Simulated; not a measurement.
# In_Sr-N_O (−1) in a 54-atom cell of SrO (Fm-3m), part 2 of 2

How does the lattice of SrO (Fm-3m) respond to In_Sr-N_O at charge −1, and which states lie at the filling edge? The model is a cell of 54 host atoms with 1 Sr and 1 O taken out and 1 In and 1 N put in.

Plane-wave PAW DFT, r2SCAN; relaxation and single points of a defect supercell at fixed charge in a uniform background.

So far: Starting point; Geometry, r2SCAN.

## 3. Single point on the relaxed structure

Level of this step: plane-wave PAW DFT, r2SCAN; single point of a charged defect supercell on the structure relaxed with r2SCAN; PAW set soft_1.

The relaxed structure is kept and the sampling changed to a 2×2×2 shifted mesh. This run also reports how far each state near the gap is spread, and the spin density at the nuclei.

The sampling is now a 2×2×2 shifted mesh.

qm1_M1.point/input.yaml

```yaml
crystal:
  checkpoint: "../qm1_M1.relax.run"
  host: checkpoint
total_charge: -1
basis:
  ecutwfc: 500
  xc_grid: 2
hamiltonian:
  xc: r2scan
  pseudopotentials: { kind: paw, paw: { folder: soft_1 } }
kpoints:
  mp_grid: { grid: [2, 2, 2], shift: [0.5, 0.5, 0.5] }
magnetization:
  spin_polarized: true
  initial_magnetization: 1
  spin_locking: { lock_magnetization: hard }
scf:
  occupations: { method: fermi_dirac, width: 0.01 }
  max_iter: 100
output:
  forces: true
  eigenvalues: true
  charged_corrections:
    epsilon: 3.86
    static_epsilon: 21.43
    defect_position: [0.416667, 0.583333, 0.583333]
  eigenstates: { localisation: true }
  populations: true
  efg: {}
  band_densities: [{ bands: [v1, v1] }, { bands: [c1, c1] }]
  write_density: true
  write_potential: true
  volumetric_format: npy
checkpoint:
  read: "../qm1_M1.relax.run"
  write: "../qm1_M1.point.run"
  compress: false
  write_wavefunctions: false
  write_every: 100000
```

The run is started by

```bash
dft run input.yaml --threads 4 --pin off --max-ram 15073MiB --backend cpu --events-out ev --progress --plain --runs-dir out
```

Numbers of over 12 decimals in the logs are rounded to 6 here.

Log:

```text
[...]
crystal.checkpoint: the structure is that of <dir>, a `relax` run, at its step 24: its result, under r2scan at a charge of -1 e; 54 atoms read, 0 with a starting moment; crystal.structure_sha256 for this input is
Sr, In: output.efg is read without spin–orbit coupling, which moves field gradients at and beside such atoms by some per cent and up to a factor of two; PAW files take it under magnetization.noncollinear and magnetization.spin_orbit
[...]
Crystal: 54 atoms, lattice volume = 927.516 Å³
Basis set: ecut = 500 eV, 23505 PW (Γ), exchange–correlation on 160×160×160 points (8 copies of the dense FFT grid, shifted against one another)
Bands: 272, of which v1, the nominal top of the filled ones, is band 218 counted from 1 (217 counted from 0)
Symmetry: 1 space group operations
[...]
k-points: 4 of 8 (time reversal used)
[...]
Stability of the state it starts from, as read at its close in the collinear treatment: not read, because the mixer in use, unlike msr1, does not test its closes by its own steps (another_mixer); its run was given moments
Starting moments: Σ|m| = 1 μB on 54 of 54 sites; this step starts from the density that it was given
[...]
SCF iter   1: F=—  HF=-113288.377946 eV  |F-HF|=—  |Δ(HF+E_count)|=         —  Δρ=3.22e-4 (↑2.75e-4 ↓3.22e-4)  dr2=3.18e-3  dr2_τ=4.28e-5  dr2_m=8.79e-5  M=1.000 μB ∫|m|=1.188 μB  β_m=1.20  ethr=4.03e-7  ⟨swp⟩=11.0  Hψ=21742  notcnv=0  defer=71
eigensolver tolerance schedule calibrated: the retry pair's looser diagonalisation under-reported the residual by θ = 0.45 (0.12/decade); [...]
[...]
SCF iter   2: F=—  HF=-113288.377381 eV  |F-HF|=—  |Δ(HF+E_count)|=   5.65e-4  Δρ=1.23e-4 (↑1.18e-4 ↓1.23e-4)  dr2=4.92e-4  dr2_τ=1.09e-5  dr2_m=1.25e-6  M=1.000 μB ∫|m|=1.190 μB  β_m=1.20  ethr=4.03e-7  ⟨swp⟩=2.5  Hψ=3640  notcnv=0  defer=41  κ⁻¹=1.0e0(r=1)
[...]
SCF iter   8: F=-113288.379055 eV  HF=-113288.379055 eV  |F-HF|=7.70e-9  |Δ(HF+E_count)|=   7.76e-9  Δρ=9.41e-7 (↑9.41e-7 ↓9.25e-7)  dr2=2.27e-8  dr2_τ=2.50e-10  dr2_m=3.92e-10  M=1.000 μB ∫|m|=1.191 μB  ethr=1.37e-11  ⟨swp⟩=8.5  Hψ=12679  notcnv=0
SCF 1 converged in 8 iterations: F = -113288.379055 eV  dr2 = 2.27e-8
[...]
this state was not tested for a lower state beside it, because the mixer in use, unlike msr1, does not test its closes by its own steps (another_mixer; see scf.mixing.algorithm and scf.lower_state_search)
SCF converged after 8 iterations
Magnetization: 1.0000 μB (218.0000 up, 217.0000 down)
Absolute magnetization: 1.1883 μB (∫|ρ↑−ρ↓|, with the PAW one-centre terms)
[...]
Per-site moments (μB) at R_I (Å): [(-6.337029831788392e-6, 1.056694), (0.00685814, 1.052747), (7.027666393339271e-6, 1.060519), [... 51 left out ...]
Free energy (F): -113288.379055 eV
[...]
Internal energy: -113288.379055 eV  (E = F + TS)
E sigma→0 (E₀):  -113288.379055 eV
Fermi energy:    10.134718 (↑ 10.639894, ↓ 9.507651) eV
[...]
--- Forces (eV/Å), atoms counted from 1 ---
  atom   1  Sr     0.00272211    -0.00045802    -0.00049686
  atom   2  O     -0.00916103    -0.00427518    -0.00493004
  [... 8 atoms left out ...]
  atom  11  Sr    -0.00829510    -0.00452947    -0.00389425
  [... 3 atoms left out ...]
  atom  15  Sr    -0.00795397    -0.00555217    -0.00426842
  [... 11 atoms left out ...]
  atom  27  In    -0.02016642     0.00191772     0.00639777
  [... 1 atom left out ...]
  atom  29  Sr     0.00124026     0.00419287     0.00195702
  atom  30  O      0.00103400    -0.00468284    -0.02133201
  [... 2 atoms left out ...]
  atom  33  Sr     0.00137372     0.00178155     0.00495074
  atom  34  O      0.00174588    -0.01798052    -0.00458883
  [... 1 atom left out ...]
  atom  36  N      0.03858908     0.00248186     0.00137795
  [... 11 atoms left out ...]
  atom  48  O     -0.00195424     0.01091848     0.00361842
  [... 3 atoms left out ...]
  atom  52  O     -0.00155649     0.00306717     0.00817086
  [... 2 atoms left out ...]
  max |Σ_I F_I| component: 1.64e-2 eV/Å
--- PAW observables at the nuclei: V_zz in 10²¹ V/m², potentials from the cell's mean, atoms counted from 1 ---
  [... 20 lines on atoms farther from the defect left out ...]
  atom  11  Sr V_zz =    -4.052849   η = 0.4168   by run symmetry: allowed
            electrostatic potential = -5511.499081 V   contact ρ = 414136.995517 e/Å³   contact ρ_s (e/Å³): all electrons +0.030885, valence +0.031045
  [... 6 lines on atoms farther from the defect left out ...]
  atom  15  Sr V_zz =    -4.015679   η = 0.4236   by run symmetry: allowed
[...]
atom  27  In V_zz =   -23.764638   η = 0.0292   by run symmetry: allowed
[...]
atom  29  Sr V_zz =    -3.233378   η = 0.4548   by run symmetry: allowed
[...]
atom  30  O  V_zz =    +3.425597   η = 0.1035   by run symmetry: allowed
[...]
atom  33  Sr V_zz =    -3.205888   η = 0.4482   by run symmetry: allowed
[...]
atom  34  O  V_zz =    +3.324677   η = 0.1024   by run symmetry: allowed
[...]
atom  36  N  V_zz =    +5.601154   η = 0.0111   by run symmetry: allowed
[...]
atom  48  O  V_zz =    +1.355817   η = 0.1676   by run symmetry: allowed
[...]
atom  52  O  V_zz =    +1.257818   η = 0.1740   by run symmetry: allowed
[...]
--- Charged-cell corrections in eV (Makov–Payne, q = -1.000 e, ε = 3.860 of the electrons, 21.430 with the ions) ---
[...]
E_corr1          = +0.552417  (monopole, q²α_M/2εL)
  F Makov-Payne    = n/a  (the rows are of the electrons' constant alone; dft place-levels tells what screens the charge)
[...]
--- Band table (eV; the first three rows and the last of 8) ---
[...]
[... further k-points left out ...]
--- Löwdin populations: 54 sites ---
  site symbol       q [e]    m [muB]
     0     Sr      8.3336     0.0001
     1      O      7.3830     0.0065
  [... 8 atoms left out ...]
    10     Sr      8.3310     0.0062
  [... 3 atoms left out ...]
    14     Sr      8.3312     0.0060
  [... 11 atoms left out ...]
    26     In     12.8404     0.4481
  [... 1 atom left out ...]
    28     Sr      8.3353     0.0024
    29      O      7.2453     0.0613
  [... 2 atoms left out ...]
    32     Sr      8.3355     0.0022
    33      O      7.2488     0.0611
  [... 1 atom left out ...]
    35      N      6.4710     0.1713
  [... 11 atoms left out ...]
    47      O      7.3049     0.0539
  [... 3 atoms left out ...]
    51      O      7.3074     0.0535
  [... 2 atoms left out ...]
  spilling = 0.017677 (of n_electrons = 435.000000)
--- Band densities, each state counted as filled ---
  window                                       electrons  max residual (eV)  cut levels
  bands: [v1, v1]                    1.000000 + 1.000000             2.1e-4           0
  bands: [c1, c1]                    1.000000 + 1.000000             2.5e-4           0
```

The job ended after 5.4 min (4 threads of Arm Neoverse V2, shared host; peak memory 6.5 GiB; 20 min of CPU time).

The column dr2 measures how far the density is from self-consistency, as an energy; F and HF (Harris–Foulkes) agree once it is small.

Under r2SCAN at a 2×2×2 shifted mesh the largest force component on this structure is 0.04 eV/Å.

From eigenstates.tsv, first k-point; energies on the run's zero. The participation number counts the atoms that a state is spread over, of 54; bands count from 0.

```csv
spin,band,energy (eV),occupation,participation,largest share on,share
down,211,7.316,1.00,24.8,O46,0.06
down,212,7.371,1.00,17.8,O52,0.11
down,213,7.397,1.00,11.2,O46,0.26
down,214,7.789,1.00,6.6,N36,0.32
down,215,8.415,1.00,2.0,N36,0.70
down,216,8.438,1.00,2.0,N36,0.70
down,217,10.571,0.00,6.0,In27,0.35
down,218,11.817,0.00,47.7,Sr53,0.03
down,219,11.829,0.00,47.1,Sr31,0.03
down,220,11.847,0.00,47.4,Sr17,0.03
down,221,12.326,0.00,46.6,Sr17,0.04
up,212,7.336,1.00,27.2,O54,0.06
up,213,7.339,1.00,26.9,O10,0.05
up,214,7.523,1.00,8.6,N36,0.26
up,215,8.320,1.00,2.0,N36,0.70
up,216,8.350,1.00,2.0,N36,0.70
up,217,9.643,1.00,5.9,In27,0.35
up,218,11.813,0.00,47.9,Sr53,0.03
up,219,11.826,0.00,47.3,Sr31,0.03
up,220,11.846,0.00,47.5,Sr17,0.03
up,221,12.309,0.00,46.6,Sr17,0.03
up,222,12.331,0.00,46.3,Sr17,0.05
```

Under r2SCAN at the first k-point of a 2×2×2 shifted mesh, the highest filled state is spin up, spread over 6 of 54 atoms, and the lowest empty one, 0.93 eV above it, is spin down, spread over 6 of 54 atoms.

Valence electrons by atom (Löwdin), nearest atoms first, with the excess over far atoms of the same element, which can also hold differences between inequivalent host sites (the log counts sites from 0):

| atom | distance from the centre (Å) | electrons | excess |
| --- | --- | --- | --- |
| In27 | 0.97 | 12.840 | - |
| N36 | 1.18 | 6.471 | - |
| Sr29 | 2.89 | 8.335 | 0.003 |
| Sr33 | 2.89 | 8.335 | 0.003 |
| O30 | 2.89 | 7.245 | -0.134 |
| O34 | 2.90 | 7.249 | -0.130 |
| Sr11 | 2.93 | 8.331 | -0.002 |
| Sr15 | 2.93 | 8.331 | -0.001 |

The largest moments in the atoms' spheres: N36 0.14, O46 0.10, In27 0.09, O30 0.06, O34 0.06, O48 0.06 μB.

Contact couplings A = (2/3) μ0 ge μB gN μN ρs / (2S h), for each element's most abundant magnetic isotope:

| atom | isotope | distance from the centre (Å) | contact spin density (e/Å³) | A (MHz) |
| --- | --- | --- | --- | --- |
| In27 | 115In | 0.97 | 48.4 | 7061.3 |
| O46 | 17O | 4.12 | 0.573 | -51.5 |
| O30 | 17O | 2.89 | 0.510 | -45.9 |
| O34 | 17O | 2.90 | 0.507 | -45.5 |
| O48 | 17O | 3.03 | 0.410 | -36.8 |
| O52 | 17O | 3.04 | 0.405 | -36.4 |
| N36 | 14N | 1.18 | 0.357 | 17.1 |
| Sr17 | 87Sr | 3.81 | 0.451 | -13.0 |
| Sr37 | 87Sr | 6.51 | 0.279 | -8.0 |
| Sr13 | 87Sr | 5.32 | 0.174 | -5.0 |

Spin density in the bc plane at fractional x = 0.417, through the centre, with atoms of In within 0.45 Å of it.

Ten even steps from '0' (-0.010 e/Å³) to '9' (0.052 e/Å³), each cell a mean:
```
1111111111111111111111111111111
1111111111111111111111111111111
1111111111111111111111111111111
1111111111111111111111111111111
1111111111111111111111111111111
1111111111111111111111111111111
1111111111111111111111111111111
1111111111111111124311111111111
1111111112211221017951111111111
1111111111111331002773111111111
1111111111112452000122111111111
1111111111112476200101111111111
1111111111112358743311111111111
1111111111111234543321111111111
1111111111111122211111111111111
1111111111111111111111111111111
1111111111111111111221111111111
1111111111111111111111111111111
1111111111111111111111111111111
1111111111111111111111111111111
1111111111111111111111111111111
1111111111111111111111111111111
1111111111111111111111111111111
1111111111111111111111111111111
```
Columns run along b (10.9 Å), rows up along c (10.9 Å). Atoms in or near the plane, at fractional coordinates: In at (0.52, 0.52).

Electrostatic potential energy in the bc plane at fractional x = 0.417, through the centre, with atoms of In within 0.45 Å of it. With pseudopotentials it is smooth inside the atoms' cores, unlike the true potential.

Values in eV, 13 rows by 16 columns, each cell a mean:
```
 11   8   3   6  11  11  10   4   5  10  10  11   6   3   9  10
 12   8  -6 -14   3  11  10  -1 -14   0  10  11   4 -14  -8   8
 10  10   5  -4   1   9  11   8  -1   0   8  11   9   1  -4   4
 11  11  11  10  10  11  11  11  11  11  11  11  11  11  10  10
 11  10   7  10  11  11  10   2   3   8   7  12   8   8  11   9
 12   8  -4  -6   7  12  10 -10 -20  -9   8  12   4  -8   0  10
 11  10   2 -10  -1   9  11   4 -14 -17   3  11   8  -4  -8   5
 10  11  10   8   7  10  11  11   9   6   9  11  11   9   7   8
 12  10   9  11  11  11  10   8  10  12  12  11   9   9  12  11
 11   7  -2   1  10  11  10   0  -3   7  11  11   3  -5   4  11
 11   9  -5 -15   1  10  11   2 -14  -3   9  11   6 -11 -10   6
 10  11   8   4   5   9  11  10   6   5   8  11  10   7   4   7
 12  11  10  12  11  12  11  10  12  12  11  11  10  11  12  11
```
Columns run along b (10.9 Å; values clipped at the 3rd and 97th percentile), rows up along c (10.9 Å). Atoms in or near the plane, at fractional coordinates: In at (0.52, 0.52).

Valence density in the bc plane at fractional x = 0.417, through the centre, with atoms of In within 0.45 Å of it. It is the smooth field of the valence electrons, not physical close to the nuclei.

Values in e/Å³, 13 rows by 16 columns, each cell a mean:
```
0.5 0.2 0.3 0.3 0.5 0.6 0.2 0.3 0.3 0.4 0.7 0.3 0.2 0.3 0.3 0.7
0.2 0.2 0.8 1.2 0.4 0.2 0.2 0.6 1.2 0.5 0.2 0.2 0.3 1.2 0.9 0.2
0.0 0.0 0.2 0.7 0.4 0.1 0.0 0.1 0.5 0.5 0.1 0.0 0.1 0.4 0.7 0.2
0.1 0.0 0.0 0.2 0.3 0.1 0.1 0.1 0.2 0.3 0.2 0.1 0.0 0.1 0.2 0.3
0.5 0.1 0.1 0.2 0.5 0.5 0.2 0.3 0.4 0.6 0.8 0.3 0.1 0.1 0.3 0.8
0.3 0.2 0.7 0.8 0.3 0.3 0.2 1.1 3.8 1.5 0.5 0.3 0.3 0.9 0.5 0.3
0.1 0.1 0.4 1.0 0.5 0.1 0.1 0.3 2.2 2.2 0.3 0.1 0.1 0.7 0.9 0.2
0.1 0.0 0.1 0.2 0.3 0.1 0.0 0.1 0.2 0.3 0.2 0.1 0.0 0.1 0.2 0.2
0.3 0.1 0.1 0.2 0.6 0.5 0.1 0.1 0.1 0.4 0.5 0.2 0.1 0.1 0.3 0.6
0.5 0.2 0.6 0.5 0.3 0.5 0.3 0.5 0.6 0.3 0.5 0.3 0.3 0.7 0.4 0.4
0.1 0.1 0.7 1.2 0.4 0.1 0.1 0.4 1.1 0.7 0.1 0.1 0.2 1.0 1.0 0.2
0.0 0.0 0.1 0.4 0.3 0.1 0.0 0.1 0.2 0.3 0.1 0.0 0.0 0.2 0.4 0.2
0.2 0.0 0.1 0.2 0.5 0.3 0.1 0.0 0.1 0.4 0.4 0.1 0.0 0.1 0.3 0.5
```
Columns run along b (10.9 Å), rows up along c (10.9 Å). Atoms in or near the plane, at fractional coordinates: In at (0.52, 0.52).

From the caveats of place-levels on the r2SCAN run of this state at a 2×2×2 shifted mesh, each cut to its opening words:

- charge −1 (1 μB): its alignment with the host at atomic sites is doubtful: the cell is too small to show whether the defect's potential has decayed: take a larger one
- charge −1 (1 μB): the far atoms show a dipole or second moment of the defect's charge, for which the correction takes or leaves out 1.492 eV: further moments aren't read, and [...]
- charge −1 (1 μB): flagged: stability check not made

## 4. Results

| Item | Value |
| --- | --- |
| charge | −1 |
| total moment | 1.00 μB, locked in the input |
| energy gained in the first finished relaxation of this state as set up | 1.09 eV, from the randomly displaced start |
| largest displacement from the ideal sites | 0.36 Å |
| atoms nearest to the centre | In 0.97, N 1.18, Sr 2.89, Sr 2.89, O 2.89, O 2.90, Sr 2.93, Sr 2.93 Å |
| correction by place-levels, image charge and alignment (r2SCAN) | 0.09 eV |
| highest filled state at the first k-point | spin up, spread over 6 of 54 atoms |
| lowest empty state at the first k-point | 0.93 eV above it, spin down, spread over 6 of 54 atoms |
| largest contact hyperfine coupling | 7061 MHz (115In, In27) |

What this shows: At charge −1 the cell relaxes by 1.09 eV from its start (a figure that depends in part on that start) in its first finished relaxation; after the last one (r2SCAN) atoms stand up to 0.36 Å from the ideal sites; at the first k-point the highest filled state is spread over 6 of 54 atoms and the lowest empty one lies 0.93 eV above it. place-levels (r2SCAN) holds charge −1 at 1 μB, and puts (0/−1) at 2.97 eV above the valence top, with a gap of 3.80 eV. The energy fell by 1.092 eV from the randomly displaced start; against the sites as typed, In27 ends farthest off, by 0.36 Å, once the mean shift is taken out. Against a neutral run at the same places, place-levels reads the difference in charge as narrow (1.48 Å where it is widest against the cell, wide from 1.55 Å); the carrier so read can be that of either run. Limits: r2SCAN makes the gap too small and tends to spread out bound carriers; spin–orbit coupling, which can matter with heavy atoms, is left out.

[Logs are printed without paths, hosts, clocks, repeated set-up lines and the standing remarks that a program may print on its own settings, such as how far it seeks lower states.]

[Hosts, paths, dates, database ids (printed as entryN), source tags and the programs' standing remarks are cut or masked in the printed files.]

[A defect's name tells the site on which it was built; relaxed atoms can leave that site.]

[For some hosts the program warned that the k-mesh of the response run may be too coarse for force constants and the static dielectric constant; such warnings are not shown here.]
